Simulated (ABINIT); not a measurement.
Planning a run of ABINIT 10.8.3 on HgS (P3_221). The input:

```
acell 3*1.0 Angstrom
rprim 
  4.430708136521 0.000000000020 0.000000000000
  -2.215354068278 3.837105802972 0.000000000000
  0.000000000000 0.000000000000 9.745591000000
ntypat 2
znucl 80 16
natom 6
typat 1 1 1 2 2 2
xred 
  0.241550000000 0.000000000000 0.666666666667
  0.758450000000 0.758450000000 -0.000000000000
  0.000000000000 0.241550000000 0.333333333333
  0.543488000000 0.000000000000 0.166666666667
  0.456512000000 0.456512000000 0.500000000000
  0.000000000000 0.543488000000 0.833333333333
pp_dirpath "pseudos"
pseudos "Hg.upf, S.upf"
ecut 29
nspinor 2
iscf -2
irdden 1
kptopt 0
nkpt 39
kpt 
  0.00000000 0.00000000 0.00000000
  0.12500000 0.00000000 0.00000000
  0.25000000 0.00000000 0.00000000
  0.37500000 0.00000000 0.00000000
  0.50000000 0.00000000 0.00000000
  0.45833333 0.08333333 0.00000000
  0.41666666 0.16666666 0.00000000
  0.37500000 0.25000000 0.00000000
  0.33333333 0.33333333 0.00000000
  0.25000000 0.25000000 0.00000000
  0.16666666 0.16666666 0.00000000
  0.08333333 0.08333333 0.00000000
  0.00000000 0.00000000 0.00000000
  0.00000000 0.00000000 0.12500000
  0.00000000 0.00000000 0.25000000
  0.00000000 0.00000000 0.37500000
  0.00000000 0.00000000 0.50000000
  0.12500000 0.00000000 0.50000000
  0.25000000 0.00000000 0.50000000
  0.37500000 0.00000000 0.50000000
  0.50000000 0.00000000 0.50000000
  0.45833333 0.08333333 0.50000000
  0.41666666 0.16666666 0.50000000
  0.37500000 0.25000000 0.50000000
  0.33333333 0.33333333 0.50000000
  0.25000000 0.25000000 0.50000000
  0.16666666 0.16666666 0.50000000
  0.08333333 0.08333333 0.50000000
  0.00000000 0.00000000 0.50000000
  0.50000000 0.00000000 0.50000000
  0.50000000 0.00000000 0.37500000
  0.50000000 0.00000000 0.25000000
  0.50000000 0.00000000 0.12500000
  0.50000000 -0.00000000 0.00000000
  0.33333333 0.33333333 0.50000000
  0.33333333 0.33333333 0.37500000
  0.33333333 0.33333333 0.25000000
  0.33333333 0.33333333 0.12500000
  0.33333333 0.33333333 0.00000000
istwfk *1
nband 94
nbdbuf 6
tolwfr 1e-08
nstep 40
prtwf 0
prtvol 0
indata_prefix "in"
outdata_prefix "out"
tmpdata_prefix "tmp"
```

```sh
OMP_NUM_THREADS=1 mpirun -n 4 abinit run.abi > log
```

Question: Estimate wall time and host memory on 4 MPI ranks of AMD EPYC 9R45, shared host.

It took 7.6 min; on shared hardware allow 3.8 min to 15 min. Peak host memory was 1.4 GiB.

[Paths, hosts, dates, memory and timing lines, banners, echoed tables and standing remarks are left out of the program output.]

[Logs are printed without paths, hosts, clocks, repeated set-up lines and the standing remarks that a program may print on its own settings, such as how far it seeks lower states.]

[Runs of the session that timed out or met a known fault of the program may be left out.]

[Hosts, paths, dates, database ids (printed as entryN), source tags and the programs' standing remarks are cut or masked in the printed files.]

[G0W0 gaps are taken among the corrected bands and points alone; a level outside them can change the order at an edge.]

[Where the unnamed code stands beside ABINIT at settings called matched, ABINIT's density can come from a denser mesh and the files from another edition; pairs whose starting gaps differed by over 0.03 eV were left out, so agreement reads better than it is.]
